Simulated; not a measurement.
# CdTe (F-43m): the dielectric response by several routes

Aim: the electronic dielectric constant of CdTe (F-43m) by perturbation theory, a sum over states and the RPA step of G0W0.

Method: linear response on PBE, plane waves, PAW.

Report form: the programs' logs are mostly left out.

### Step 1. Starting point

The structure is cubic, space group F-43m (No. 216). Conventional cell: a = 6.480 Å, b = 6.480 Å, c = 6.480 Å, α = 90.00°, β = 90.00°, γ = 90.00°. Cd has 4 Te at 2.81 Å nearest. Nearest to Te lie 4 Cd at 2.81 Å. Farther neighbours and most contacts between anions are not listed.

The cell and positions come from the Crystallography Open Database and are kept as given unless a step says otherwise. Spin-orbit coupling is left out unless a step names it. The default PAW set here is soft_1. Its files were made with PBE.

### Step 2. Response to a homogeneous field

The response to a uniform field gives ε∞, a yardstick for the screening that GW builds on its mesh.

This step: dielectric response by perturbation theory, PBE, plane waves, PAW.

input.yaml

```yaml
crystal:
  lattice:
    - [0.0, 3.24, 3.24]
    - [3.24, 0.0, 3.24]
    - [3.24, 3.24, 0.0]
  atoms:
    - { symbol: Cd, position: [0.0, 0.0, 0.0] }
    - { symbol: Te, position: [0.25, 0.25, 0.25] }
kpoints:
  mp_grid: { grid: [6, 6, 6] }
hamiltonian:
  xc: pbe
  pseudopotentials: { kind: paw, paw: { folder: "./paw" } }
scf:
  occupations: { method: fixed }
dielectric: {}
```

Command:

```console
$ dft run input.yaml --threads 3 --pin off --max-ram 92160MiB --backend cuda --events-out ev --progress --plain --runs-dir out --devices 1 --max-vram 13GiB
```

It took 33 s on 1 × NVIDIA H100 80GB HBM3 (shared by 6 runs) with 3 threads of AMD EPYC 7R13 (Zen 3), shared host; peak memory 1.4 GiB; 29 s of CPU time.

This step gave:

```yaml
stated_error_of_eps_infinity: 0.026
```

One over ε∞ averages 0.12, well under the quarter of exact exchange in PBE0, which by this rule of thumb may open the gap too far.

High-frequency dielectric tensor:

```
8.67 0.00 0.00
0.00 8.67 0.00
0.00 0.00 8.67
```

Born effective charge (e), principal values of the symmetric part by kind of site:

| atom | atoms with these values | low | middle | high | mean |
| --- | --- | --- | --- | --- | --- |
| Cd1 | 1 | 2.18 | 2.18 | 2.18 | 2.18 |
| Te2 | 1 | -2.18 | -2.18 | -2.18 | -2.18 |

In full for Cd1:

```
2.18 0.00 0.00
0.00 2.18 0.00
0.00 0.00 2.18
```

### Step 3. Independent-particle spectrum

The independent-particle spectrum shows where the oscillator strength lies, before excitons and local fields.

This step: independent-particle optics on PBE, plane waves, PAW.

Edit input.yaml of step 2 so:

```diff
@@ -15,2 +15,4 @@
   occupations: { method: fixed }
-dielectric: {}
+  n_extra_bands: 46
+output:
+  optics: { e_range: [0, 25], de: 0.1, sigma: 0.2 }
```

Wall time 21 s (1 × NVIDIA H100 80GB HBM3 (shared by 6 runs) with 3 threads); peak memory 1.3 GiB; 22 s of CPU time.

Numbers from this step:

| Quantity | Value |
| --- | --- |
| ε∞ without local fields (xx, yy, zz) | 9.161, 9.161, 9.161 |
| electrons in the f-sum (xx, yy, zz) | 25.61, 25.61, 25.61 |
| bands in the explicit sum (the static value is completed to all bands) | 64 |

The sum gives ε∞ = 9.16 without local fields.

The ε₂, xx=yy=zz has structure finer than the step of the table below, so its rows give means over 1 eV, whole bins alone (the curve runs from 0 to 25 eV). Peaks (eV: height): 2.8: 9.38, 4.5: 17.9, 5.8: 9.31.

Independent particles, no local fields, Gaussian width 0.2 eV. Table of ε₂, xx=yy=zz by photon energy; means over each step:

photon energy (eV), ε₂, xx=yy=zz and a bar:
```
        1        1.0 ##
        2        3.1 #########
        3        8.2 ########################
        4       10.1 ##############################
        5       10.2 ##############################
        6        7.6 ######################
        7        4.0 ###########
        8        2.0 #####
        9        1.4 ###
       10        1.0 ##
       11        0.9 ##
       12        0.6 #
       13        0.7 #
       14        0.6 #
       15        0.4 
       16        0.4 
       17        0.4 
       18        0.4 
       19        0.4 
       20        0.4 
       21        0.3 
       22        0.3 
       23        0.3 
       24        0.3
```

The loss function, xx=yy=zz has structure finer than the step of the table below, so its rows give means over 1 eV, whole bins alone (the curve runs from 0 to 25 eV). Peaks (eV: height): 12.0: 1.67, 14.4: 1.97.

Independent particles, no local fields, Gaussian width 0.2 eV. Table of loss function, xx=yy=zz by photon energy; means over each step:

| photon energy (eV) | loss function, xx=yy=zz |
| --- | --- |
| 1 | 0.00945 |
| 2 | 0.0211 |
| 3 | 0.0602 |
| 4 | 0.0567 |
| 5 | 0.105 |
| 6 | 0.117 |
| 7 | 0.158 |
| 8 | 0.260 |
| 9 | 0.438 |
| 10 | 0.721 |
| 11 | 1.00 |
| 12 | 1.50 |
| 13 | 1.28 |
| 14 | 1.54 |
| 15 | 1.49 |
| 16 | 1.12 |
| 17 | 0.938 |
| 18 | 0.675 |
| 19 | 0.660 |
| 20 | 0.692 |
| 21 | 0.555 |
| 22 | 0.458 |
| 23 | 0.441 |
| 24 | 0.421 |

Independent particles, no local fields, Gaussian width 0.2 eV. ε₁, xx=yy=zz against photon energy:

| photon energy (eV) | ε₁, xx=yy=zz |
| --- | --- |
| 0.0 | 9.12 |
| 0.5 | 9.48 |
| 1.0 | 10.2 |
| 1.5 | 10.2 |
| 2.0 | 11.2 |
| 2.5 | 13.0 |
| 3.0 | 7.54 |
| 3.5 | 6.96 |
| 4.0 | 9.21 |
| 4.5 | 3.35 |
| 5.0 | -2.49 |
| 5.5 | 0.479 |
| 6.0 | -2.72 |
| 6.5 | -3.38 |
| 7.0 | -2.86 |
| 7.5 | -2.90 |
| 8.0 | -1.80 |
| 8.5 | -1.44 |
| 9.0 | -1.13 |
| 9.5 | -0.906 |
| 10.0 | -0.629 |
| 10.5 | -0.394 |
| 11.0 | -0.222 |
| 11.5 | -0.283 |
| 12.0 | -0.00715 |
| 12.5 | 0.204 |
| 13.0 | 0.142 |
| 13.5 | 0.252 |
| 14.0 | 0.0546 |
| 14.5 | 0.189 |
| 15.0 | 0.340 |
| 15.5 | 0.399 |
| 16.0 | 0.464 |
| 16.5 | 0.472 |
| 17.0 | 0.503 |
| 17.5 | 0.572 |
| 18.0 | 0.637 |
| 18.5 | 0.668 |
| 19.0 | 0.674 |
| 19.5 | 0.656 |
| 20.0 | 0.634 |
| 20.5 | 0.637 |
| 21.0 | 0.658 |
| 21.5 | 0.732 |
| 22.0 | 0.757 |
| 22.5 | 0.747 |
| 23.0 | 0.759 |
| 23.5 | 0.777 |
| 24.0 | 0.782 |
| 24.5 | 0.775 |
| 25.0 | 0.765 |

### Step 4. RPA screening from the G0W0 run

Now the one-shot GW correction: screening in the RPA, then the self-energy of the levels asked for.

This step: G0W0 on PBE, plane waves, PAW.

input.yaml, the sections that differ from step 3:

```yaml
kpoints:
  mp_grid: { grid: [4, 4, 4] }
scf:
  occupations: { method: fixed }
gw:
  n_empty_bands: 436
  ecut_chi: 200.0
  qp_bands: [v2, c2]
  qp_kpoints: band_edges
  screening: { model: contour_deformation }
# crystal, hamiltonian: as in step 3
# output: removed
```

Run time: 26 s. Hardware: 1 × NVIDIA H100 80GB HBM3 (shared by 6 runs) with 3 threads; peak memory 1.5 GiB.

This step gave:

| Item | Value |
| --- | --- |
| bands summed | 454 |
| RPA ε∞ on this mesh (eigenvalues) | 26.19, 26.19, 26.19 |
| plane waves in the screening matrix | 411 |
| G0W0 gap on the mesh | 1.330 eV |
| k of the valence top | 0, 0, 0 |
| k of the conduction bottom | 0, 0, 0 |
| starting gap on the mesh | 0.7600 eV |
| least direct G0W0 gap on the computed points | 1.330 eV |

The gap on the mesh goes from 0.76 eV to 1.33 eV, a correction of +0.57 eV. Between the two edge states, bare exchange in place of the xc potential would open the gap by 6.00 eV, and correlation takes back 5.43 eV.

Mean over the mesh in bins of 0.25 1/Å. Static inverse dielectric function, diagonal against length of q+G:

| length of q+G (Å⁻¹) | static inverse dielectric function, diagonal |
| --- | --- |
| 0.45 | 0.214 |
| 0.78 | 0.313 |
| 1.06 | 0.399 |
| 1.25 | 0.470 |
| 1.51 | 0.541 |
| 1.80 | 0.626 |
| 2.05 | 0.685 |
| 2.24 | 0.721 |
| 2.50 | 0.766 |
| 2.78 | 0.806 |
| 3.02 | 0.836 |
| 3.23 | 0.860 |
| 3.48 | 0.885 |
| 3.75 | 0.906 |
| 3.99 | 0.921 |
| 4.24 | 0.935 |
| 4.52 | 0.946 |
| 4.77 | 0.955 |
| 5.00 | 0.961 |
| 5.26 | 0.967 |
| 5.51 | 0.972 |
| 5.76 | 0.976 |
| 6.00 | 0.980 |
| 6.25 | 0.982 |
| 6.50 | 0.985 |
| 6.75 | 0.987 |
| 7.00 | 0.989 |
| 7.18 | 0.990 |

### Step 5. The values together

Times are wall times on 1 × NVIDIA H100 80GB HBM3 (shared by 6 runs) with 3 threads of AMD EPYC 7R13 (Zen 3), shared host, good to a factor of about two.

| method | mesh | ε∞, low | middle | high | mean | time |
| --- | --- | --- | --- | --- | --- | --- |
| perturbation theory (local fields and xc kernel) | 6×6×6 (response on 512 points) | 8.67 | 8.67 | 8.67 | 8.67 | 33 s |
| sum over states (no local fields) | 6×6×6 | 9.16 | 9.16 | 9.16 | 9.16 | 21 s |
| RPA with local fields, on the GW mesh | 4×4×4 | 26.19 | 26.19 | 26.19 | 26.19 | 26 s |

### Step 6. Summary of results

```
perturbation theory (local fields and xc kernel) : 8.67, 8.67, 8.67
sum over states (no local fields)                : 9.16, 9.16, 9.16
RPA with local fields, on the GW mesh            : 26.19, 26.19, 26.19
```

Mean Born effective charge: Cd1 2.18, Te2 -2.18 e. The most distinct maxima of the ε₂, xx=yy=zz lie at 2.8, 4.5 and 5.8 eV, the highest at 4.5 eV. The most distinct maxima of the loss function, xx=yy=zz lie at 12.0 and 14.4 eV, the highest at 14.4 eV. The sum without local fields gives 9.16 in the mean against 8.67 by perturbation theory; local fields lower ε∞ and the xc kernel gives part of it back, though the sum also carries the error of its own mesh. The RPA values on the 4×4×4 mesh average 3.02 times those of perturbation theory (means 26.19 and 8.67). Without the xc kernel RPA should lie a little lower; it lies higher here. Perturbation theory sums its response on a denser mesh of its own, so the coarser sum of the GW run is the likely cause. Ions are clamped, so the lattice part of the static constant is not in these numbers.

[Paths, hosts, dates, memory and timing lines, banners, echoed tables and standing remarks are left out of the program output.]

[Logs are printed without paths, hosts, clocks, repeated set-up lines and the standing remarks that a program may print on its own settings, such as how far it seeks lower states.]

[Runs of the session that timed out or met a known fault of the program may be left out.]

[Cells called generated may have been cut or substituted from an entry of the Crystallography Open Database or the Materials Project.]

[Hosts, paths, dates, database ids (printed as entryN), source tags and the programs' standing remarks are cut or masked in the printed files.]
